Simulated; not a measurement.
# Gap against volume in R-3 (COD entry) BaTiB2O6, displaced supercell (120 atoms)

The cell holds 120 atoms: 12 Ba, 12 Ti, 24 B and 72 O. Its edges and angles: a = 10.084 Å, b = 10.084 Å, c = 16.952 Å, α = 90.0°, β = 90.0°, γ = 120.0°. It derives from BaTiB2O6 (R-3, COD entry), repeated 2×2×1. The starting structure: R-3 (COD entry) BaTiB2O6 (cell 5.021, 5.021, 16.38, 90, 90, 120), 2 x 2 x 1 conventional cells, xy shear strain -1 %; every coordinate displaced by a Gaussian of 0.03 Å.

Calculated with an electronic-structure code: Kohn-Sham DFT, PBE, PAW (set soft_2), plane waves; cutoff 420 eV, Γ point, fermi-dirac smearing of 0.025 eV. The relaxed cell was scaled evenly and the atoms were relaxed at each volume. The gap is that between the highest filled and the lowest empty Kohn-Sham level on the run's k-points.

| volume (Å³/atom) | gap (eV) |
| --- | --- |
| 11.196 | 2.942 |
| 11.693 | ? |
| 12.067 | 2.696 |
| 12.440 | 2.553 |
| 12.813 | 2.415 |
| 13.186 | 2.273 |

Task: Fit a straight line in ln V to the rows given and interpolate to the withheld row.

Worked fit:

A volume deformation potential makes the spacing linear in u = ln(V/V0), with V0 = 12.440 Å³ the relaxed volume; v is the spacing.

```
u = ln(V/V0)  v (eV)
   -0.105359  2.9423
  -0.0304598  2.6963
           0  2.5531
   0.0295593  2.4152
   0.0582687  2.2732
```

With n = 5: mean u = -0.00959826, mean v = 2.57602, Σ(u − ū)² = 0.015837, Σ(u − ū)(v − v̄) = -0.064653. Slope b = -0.064653 / 0.015837 = -4.0825; intercept a = v̄ − b ū = 2.5368.

At the withheld volume u = -0.06188, and v = a + b u.

Prediction at 11.693: 2.789 eV. The run gave 2.818 eV, so the fit is low by 0.028 eV (1.0 % of the value).

The slope, -4.08 eV, says that the spacing narrows on expansion. Among the rows given, the largest miss of the fit is at 12.067, by 0.035 eV (5.2 % of the range of the table).

Limits: The table spans 16 % in volume, wide for a linear law. Semilocal functionals tend to put gaps under measured ones. Only the Γ point is sampled. Atoms move by up to 0.6 Å in these relaxations, so the structure changes along the series. The mesh needn't hold the band edges. Spin–orbit coupling is left out, which matters for the levels of the heavy elements.

Measured cost of this study's runs, whether or not they are used above (PBE, BaTiB2O6, 120 atoms, k-mesh 1×1×1, cutoff 420 eV), all on 4 threads of AMD EPYC 9R45 (Zen 5), shared host:

| run | runs | wall time |
| --- | --- | --- |
| SCF and DOS | 1 | 13 s |
| relaxation of atoms | 5 | 28 s to 2.7 min each |

[Logs are printed without paths, hosts, clocks, repeated set-up lines and the standing remarks that a program may print on its own settings, such as how far it seeks lower states.]

[Hosts, paths, dates, database ids (printed as entryN), source tags and the programs' standing remarks are cut or masked in the printed files.]
